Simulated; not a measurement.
## CaSnO3 (Megawite): the LDA gap against the k mesh of the density

Aim: see how gap, energy and time of CaSnO3 (Megawite) follow the k mesh of the density.

Calculated with an electronic-structure code; DFT, LDA, plane waves, PAW.

### Step 1. Set-up

It takes space group Pnma (No. 62, orthorhombic). Conventional cell: a = 5.681 Å, b = 7.906 Å, c = 5.532 Å, α = 90.00°, β = 90.00°, γ = 90.00°. Nearest to Ca lie 8 O at 2.34 to 2.79 Å. Nearest to Sn lie 6 O at 2.06 Å. Nearest to O lie 2 Sn at 2.06 Å and 2 Ca at 2.34 to 2.41 Å. O has 2 Sn at 2.06 Å and 3 Ca at 2.36 to 2.79 Å nearest. Farther neighbours and most contacts between anions are not listed.

The cell and positions come from the Crystallography Open Database and are kept as given unless a step says otherwise. The default PAW set here is soft_2. Its files were made with PBE.

### Step 2. k mesh of the density: 2×2×2

Contents of input.yaml:

```yaml
crystal:
  lattice:
    - [5.681, 0.0, 0.0]
    - [0.0, 7.906, 0.0]
    - [0.0, 0.0, 5.532]
  atoms:
    - { symbol: Ca, position: [0.0509, 0.25, 0.9869] }
    - { symbol: Ca, position: [0.9491, 0.75, 0.0131] }
    - { symbol: Ca, position: [0.4491, 0.75, 0.4869] }
    - { symbol: Ca, position: [0.5509, 0.25, 0.5131] }
    - { symbol: Sn, position: [0.5, 0.0, 0.0] }
    - { symbol: Sn, position: [0.5, 0.5, 0.0] }
    - { symbol: Sn, position: [0.0, 0.0, 0.5] }
    - { symbol: Sn, position: [0.0, 0.5, 0.5] }
    - { symbol: O, position: [0.4615, 0.25, 0.0994] }
    - { symbol: O, position: [0.5385, 0.75, 0.9006] }
    - { symbol: O, position: [0.0385, 0.75, 0.5994] }
    - { symbol: O, position: [0.9615, 0.25, 0.4006] }
    - { symbol: O, position: [0.2981, 0.0514, 0.6992] }
    - { symbol: O, position: [0.7019, 0.5514, 0.3008] }
    - { symbol: O, position: [0.2019, 0.9486, 0.1992] }
    - { symbol: O, position: [0.7981, 0.4486, 0.8008] }
    - { symbol: O, position: [0.7019, 0.9486, 0.3008] }
    - { symbol: O, position: [0.2981, 0.4486, 0.6992] }
    - { symbol: O, position: [0.7981, 0.0514, 0.8008] }
    - { symbol: O, position: [0.2019, 0.5514, 0.1992] }
kpoints:
  mp_grid: { grid: [2, 2, 2] }
  band_path:
    path:
      - [0.0, 0.0, 0.0]
      - [0.5, 0.0, 0.0]
      - [0.5, 0.5, 0.0]
      - [0.0, 0.5, 0.0]
      - [0.0, 0.0, 0.5]
      - [0.5, 0.0, 0.5]
      - [0.5, 0.5, 0.5]
      - [0.0, 0.5, 0.5]
    npoints: 1
hamiltonian:
  xc: lda
scf:
  occupations: { method: fixed }
  n_extra_bands: 10
output:
  eigenvalues: true
```

Run with:

```console
dft run input.yaml --threads 24 --pin off --max-ram 82944MiB --backend cuda --events-out ev --progress --plain --runs-dir out --devices 1 --max-vram 78GiB
```

Numbers of over 12 decimals in the logs are rounded to 6 here.

The program printed:

```text
scf.n_extra_bands = 10 over 84 filled bands (N_el = 168.0): the run solves 94 bands
GPUs: using 1 of 1 available (devices: 1).
Engine: dft, aarch64-unknown-linux-gnu
Pseudopotentials: kind: paw
Pseudopotential: Ca, paw, valence charge 10, recommended cutoff 420 eV (normal), Ca.paw
Pseudopotential: Sn, paw, valence charge 14, recommended cutoff 420 eV (normal), Sn.paw
Pseudopotential: O, paw, valence charge 6, recommended cutoff 420 eV (normal), O.paw
Functional definition: SPW92
  exchange = slater_x
  correlation = pw_c
device memory: the entry about to start is reckoned to put 14.3 GiB on a device that reports 182.5 GiB free (of which the cap on the GPU budget leaves the run 78.0 GiB)
GPU FFT provider: cuFFT
GPU libraries: cuBLAS 13.8.1, cuFFT 12.4.0, cuSOLVER 12.3.2
GPU matrix products: emulated (plane waves: as basis.precision tells), large ones in fixed point in workspaces of 1.00 GiB
Crystal: 20 atoms, lattice volume = 248.464 Å³
Basis set: ecut = 420 eV, 4871 PW (Γ)
Bands: 94, of which v1, the nominal top of the filled ones, is band 84 counted from 1 (83 counted from 0)
Symmetry: 8 space group operations
Space group: Pnma (ITA 62), of the structure as read, at distance tolerance 6.3e-5 Å
k-points: 8
Non-local potential: Ca, projectors of the file, l = 0: 3, l = 1: 2, l = 2: 2
Non-local potential: Sn, projectors of the file, l = 0: 2, l = 1: 2, l = 2: 2, l = 3: 2
Non-local potential: O, projectors of the file, l = 0: 2, l = 1: 2, l = 2: 1
PAW form: soft (Blöchl's): semilocal exchange-correlation on the pseudo side does not see the compensation charge
PAW frozen core: Ca, regenerated for the run's functional, and the local potential with it (the file was generated under x = pbe(κ = 0.804, μ = 0.219515), c = pbe(β = 0.066725))
PAW frozen core: Sn, regenerated for the run's functional, and the local potential with it (the file was generated under x = pbe(κ = 0.804, μ = 0.219515), c = pbe(β = 0.066725))
PAW frozen core: O, regenerated for the run's functional, and the local potential with it (the file was generated under x = pbe(κ = 0.804, μ = 0.219515), c = pbe(β = 0.066725))
PAW one-centre angular grid: Ca, 110 points (default); XC on 64 Gauss nodes
PAW one-centre angular grid: Sn, 590 points (default); XC on 64 Gauss nodes
PAW one-centre angular grid: O, 110 points (default); XC on 64 Gauss nodes
Initial density: superposition of atomic densities (neutral atoms: chi_scale 0, normalization atom), corrected by the library's trained network
Initial wavefunctions: pseudopotential atomic-orbital guess
GPU buffer pool allocated for 86400 grid points (all kernels)
GPU transforms: local potential and band sums: pruned to the plane-wave sphere, on 40×54×40
Functional: x = slater, c = lda
SCF iter   1: F=—  HF=-37288.879825 eV  |F-HF|=—  |Δ(HF+E_count)|=         —  Δρ=1.80e-2  dr2=6.93e-1  ethr=1.77e-3  ⟨swp⟩=4.6  Hψ=2749  notcnv=0  defer=58
preconditioner: auto → Resta (q_TF=auto, 2.556 Å⁻¹)  ε∞=4.0  [insulator: Δε(μ)=2.417 eV  Ē_g=17.195 eV  n_scr=66 (ndim 8)  ℏωp=29.8 eV  f_vac=0.004  ε∞_Penn≈4.0]
SCF iter   2: F=—  HF=-37288.696984 eV  |F-HF|=—  |Δ(HF+E_count)|=   1.83e-1  Δρ=5.12e-3  dr2=2.42e-2  ethr=4.13e-4  ⟨swp⟩=2.1  Hψ=1204  notcnv=0  defer=59
SCF iter   3: F=—  HF=-37288.690007 eV  |F-HF|=—  |Δ(HF+E_count)|=   6.98e-3  Δρ=2.23e-3  dr2=6.46e-3  ethr=1.44e-5  ⟨swp⟩=2.8  Hψ=1533  notcnv=0  defer=60
SCF iter   4: F=—  HF=-37288.688377 eV  |F-HF|=—  |Δ(HF+E_count)|=   1.63e-3  Δρ=7.38e-4  dr2=8.36e-4  ethr=3.85e-6  ⟨swp⟩=2.0  Hψ=736  notcnv=0  defer=60
SCF iter   5: F=—  HF=-37288.688008 eV  |F-HF|=—  |Δ(HF+E_count)|=   3.69e-4  Δρ=1.13e-4  dr2=2.67e-5  ethr=4.97e-7  ⟨swp⟩=3.0  Hψ=1474  notcnv=0  defer=59
SCF iter   6: F=—  HF=-37288.688149 eV  |F-HF|=—  |Δ(HF+E_count)|=   1.41e-4  Δρ=6.90e-5  dr2=9.97e-6  ethr=1.59e-8  ⟨swp⟩=2.5  Hψ=1235  notcnv=0  defer=52
SCF iter   7: F=—  HF=-37288.688148 eV  |F-HF|=—  |Δ(HF+E_count)|=   1.92e-6  Δρ=7.67e-6  dr2=1.64e-7  ethr=5.93e-9  ⟨swp⟩=2.0  Hψ=1043  notcnv=0  defer=52
SCF iter   8: F=-37288.688148 eV  HF=-37288.688148 eV  |F-HF|=1.31e-9  |Δ(HF+E_count)|=   8.29e-9  Δρ=2.14e-6  dr2=9.91e-9  ethr=5.95e-11  ⟨swp⟩=14.2  Hψ=3735  notcnv=0
SCF 1 converged in 8 iterations: F = -37288.688148 eV  dr2 = 9.91e-9
[...]
device memory: the entry about to start is reckoned to put 10.3 GiB on a device that reports 182.4 GiB free (of which the cap on the GPU budget leaves the run 78.0 GiB)
NSCF: frozen V_eff on 8 k-points
SCF converged after 8 iterations
Free energy (F): -37288.688148 eV
Harris-Foulkes:  -37288.688148 eV  (|F-HF|=1.31e-9)
Internal energy: -37288.688148 eV  (E = F + TS)
E sigma→0 (E₀):  -37288.688148 eV
Fermi energy:    8.340775 eV
--- Per-component energies (eV) ---
  E_band       = -634.995700
  E_kinetic    = 3973.347077
  E_local      = -9205.727891  (includes V_loc(G=0)·N_el)
  E_nonlocal   = 767.469580
  E_hartree    = 4109.584732
  E_xc         = -2922.871986
  E_vxc        = -2192.201646  (∫ρ·V_xc dr)
  E_paw        = -21056.417286  (= ΣΔE_a)
  E_vpaw       = -2197.088153  (= ΣTr[D̂ρ^β])
  E_aug_tail   = 0.030025  (compensation charges beyond the density's cutoff)
  E_ewald      = -12958.097713
  E_core_change = 3.995314  (= ΣΔE_core)
  E_smearing   = -0.000000  (= −TS)
  E_closure    = 0.000000  (closes the sum)
  Σ components = -37288.688148   (vs F -37288.688148, Δ=0.00e0)
--- Band table (eV; the first three rows and the last of 8) ---
  k-point 0: bands = [... 80 lower, 8.0709, 8.0991, 8.1253, 8.2314, 10.8639, 13.4161, 14.5903, 14.6077, ... 6 higher]
  k-point 1: bands = [... 80 lower, 8.0150, 8.0150, 8.2107, 8.2107, 12.7145, 12.7145, 14.4087, 14.4087, ... 6 higher]
  k-point 2: bands = [... 80 lower, 8.1447, 8.1447, 8.1532, 8.1532, 11.9347, 11.9347, 14.8571, 14.8571, ... 6 higher]
  k-point 7: bands = [... 80 lower, 8.1658, 8.1658, 8.1658, 8.1658, 14.1247, 14.1247, 14.1247, 14.1247, ... 6 higher]
```

It took 1 s on 1 × NVIDIA GB200 (shared by 2 runs) with 24 threads of Arm Neoverse V2, shared host; peak memory 1.1 GiB.

Numbers from this step:

```
gap                  : 2.523 eV
valence top at       : U
conduction bottom at : Γ
least direct gap     : 2.633 eV
```

The gap is indirect, with the least direct gap 0.11 eV higher.

### Step 3. k mesh of the density: 4×4×4 (the default)

Changes to input.yaml since step 2:

```diff
@@ -27,14 +27,10 @@
 kpoints:
-  mp_grid: { grid: [2, 2, 2] }
+  mp_grid: { grid: [4, 4, 4] }
   band_path:
     path:
-      - [0.0, 0.0, 0.0]
-      - [0.5, 0.0, 0.0]
-      - [0.5, 0.5, 0.0]
-      - [0.0, 0.5, 0.0]
-      - [0.0, 0.0, 0.5]
-      - [0.5, 0.0, 0.5]
-      - [0.5, 0.5, 0.5]
-      - [0.0, 0.5, 0.5]
-    npoints: 1
+      - [[0.0, 0.0, 0.0], [0.5, 0.0, 0.0], [0.5, 0.5, 0.0], [0.0, 0.5, 0.0], [0.0, 0.0, 0.0], [0.0, 0.0, 0.5], [0.5, 0.0, 0.5], [0.5, 0.5, 0.5], [0.0, 0.5, 0.5], [0.0, 0.0, 0.5]]
+      - [[0.5, 0.0, 0.0], [0.5, 0.0, 0.5]]
+      - [[0.0, 0.5, 0.0], [0.0, 0.5, 0.5]]
+      - [[0.5, 0.5, 0.0], [0.5, 0.5, 0.5]]
+    npoints: 10
 hamiltonian:
@@ -42,3 +38,3 @@
 scf:
-  occupations: { method: fixed }
+  occupations: { method: fermi_dirac, width: 0.02 }
   n_extra_bands: 10
```

The program printed:

```text
[...]
GPUs: using 1 of 1 available (devices: 1).
[...]
GPU FFT provider: cuFFT
GPU libraries: cuBLAS 13.8.1, cuFFT 12.4.0, cuSOLVER 12.3.2
[...]
Crystal: 20 atoms, lattice volume = 248.464 Å³
Basis set: ecut = 420 eV, 4871 PW (Γ)
Bands: 94, of which v1, the nominal top of the filled ones, is band 84 counted from 1 (83 counted from 0)
[... 1 set-up line as in the run before ...]
[...]
--- Band table (eV; the first three rows and the last of 27) ---
  k-point 0: bands = [... 80 lower, 8.0694, 8.0961, 8.1213, 8.2269, 10.8638, 13.4161, 14.5897, 14.6080, ... 6 higher]
  k-point 1: bands = [... 80 lower, 8.0815, 8.0939, 8.1715, 8.2119, 11.4547, 13.6388, 14.0716, 14.7068, ... 6 higher]
  k-point 2: bands = [... 80 lower, 8.0121, 8.0121, 8.2068, 8.2068, 12.7130, 12.7130, 14.4080, 14.4080, ... 6 higher]
  k-point 26: bands = [... 80 lower, 8.1634, 8.1634, 8.1634, 8.1634, 14.1222, 14.1222, 14.1222, 14.1222, ... 6 higher]
[key lines of the parts left out:]
SCF converged after 8 iterations
Free energy (F): -37288.730969 eV
Fermi energy:    9.611868 eV
```

It took 2.8 s on 1 × NVIDIA GB200 (shared by 2 runs) with 24 threads; peak memory 1.2 GiB; 5.8 s of CPU time.

This step gave:

- gap: 2.525 eV
- valence top at: U
- conduction bottom at: Γ
- least direct gap: 2.637 eV

The gap is 2.525 eV, +0.002 eV from the run before at this level.

### Step 4. k mesh of the density: 6×4×6

input.yaml, the sections that differ from step 3:

```yaml
kpoints:
  mp_grid: { grid: [6, 4, 6] }
  band_path:
    path:
      - [0.0, 0.0, 0.0]
      - [0.5, 0.0, 0.0]
      - [0.5, 0.5, 0.0]
      - [0.0, 0.5, 0.0]
      - [0.0, 0.0, 0.5]
      - [0.5, 0.0, 0.5]
      - [0.5, 0.5, 0.5]
      - [0.0, 0.5, 0.5]
    npoints: 1
scf:
  occupations: { method: fixed }
  n_extra_bands: 10
# crystal, hamiltonian, output: as in step 3
```

The program printed:

```text
[...]
GPUs: using 1 of 1 available (devices: 1).
[...]
GPU FFT provider: cuFFT
GPU libraries: cuBLAS 13.8.1, cuFFT 12.4.0, cuSOLVER 12.3.2
[...]
Crystal: 20 atoms, lattice volume = 248.464 Å³
Basis set: ecut = 420 eV, 4871 PW (Γ)
Bands: 94, of which v1, the nominal top of the filled ones, is band 84 counted from 1 (83 counted from 0)
[... 1 set-up line as in the run before ...]
[...]
--- Band table (eV; the first three rows and the last of 48) ---
  k-point 0: bands = [... 80 lower, 8.0695, 8.0962, 8.1213, 8.2269, 10.8638, 13.4162, 14.5897, 14.6080, ... 6 higher]
  k-point 1: bands = [... 80 lower, 8.0856, 8.0917, 8.1702, 8.2039, 11.1472, 13.5084, 14.4564, 14.6500, ... 6 higher]
  k-point 2: bands = [... 80 lower, 8.0621, 8.1063, 8.1241, 8.2398, 11.8320, 13.6412, 13.8365, 14.7980, ... 6 higher]
  k-point 47: bands = [... 80 lower, 8.1635, 8.1635, 8.1635, 8.1635, 14.1222, 14.1222, 14.1222, 14.1222, ... 6 higher]
[key lines of the parts left out:]
SCF converged after 8 iterations
Free energy (F): -37288.732277 eV
Fermi energy:    8.339094 eV
```

It took 1.7 s on 1 × NVIDIA GB200 (shared by 2 runs) with 24 threads; peak memory 1.1 GiB.

This step gave:

* gap: 2.525 eV
* valence top at: U
* conduction bottom at: Γ
* least direct gap: 2.637 eV

The gap is 2.525 eV, as in the run before at this level.

### Step 5. The series

Differences are against the last row; a negative gap means that bands overlap, and a run with a band path holds that path's time. Times are wall times on 1 × NVIDIA GB200 (shared by 2 runs) with 24 threads of Arm Neoverse V2, shared host, good to a factor of about two.

```csv
k mesh of the density,gap (eV),direct gap (eV),gap error (eV),energy error (meV/atom),irreducible k,time
2×2×2,2.523,2.633,−0.002,+2.2,8,1 s
4×4×4,2.525,2.637,+0.000,+0.1,27,2.8 s
6×4×6,2.525,2.637,+0.000,+0.0,48,1.7 s
```

### Step 6. What came out

| Property | Result |
| --- | --- |
| 2×2×2 | 2.523 eV |
| 4×4×4 | 2.525 eV |
| 6×4×6 | 2.525 eV |

The gap holds to 0.02 eV from 2×2×2 on, the cheapest setting tried. At 2×2×2 the gap is off by −0.002 eV and the energy by +2 meV/atom. The gap is read over the mesh and added points near the edges, so meshes differ mainly through the density and, for a hybrid, the exchange operator.

[Paths, hosts, dates, memory and timing lines, banners, echoed tables and standing remarks are left out of the program output.]

[Logs are printed without paths, hosts, clocks, repeated set-up lines and the standing remarks that a program may print on its own settings, such as how far it seeks lower states.]

[Runs of the session that timed out or met a known fault of the program may be left out.]

[Cells called generated may have been cut or substituted from an entry of the Crystallography Open Database or the Materials Project.]

[Hosts, paths, dates, database ids (printed as entryN), source tags and the programs' standing remarks are cut or masked in the printed files.]
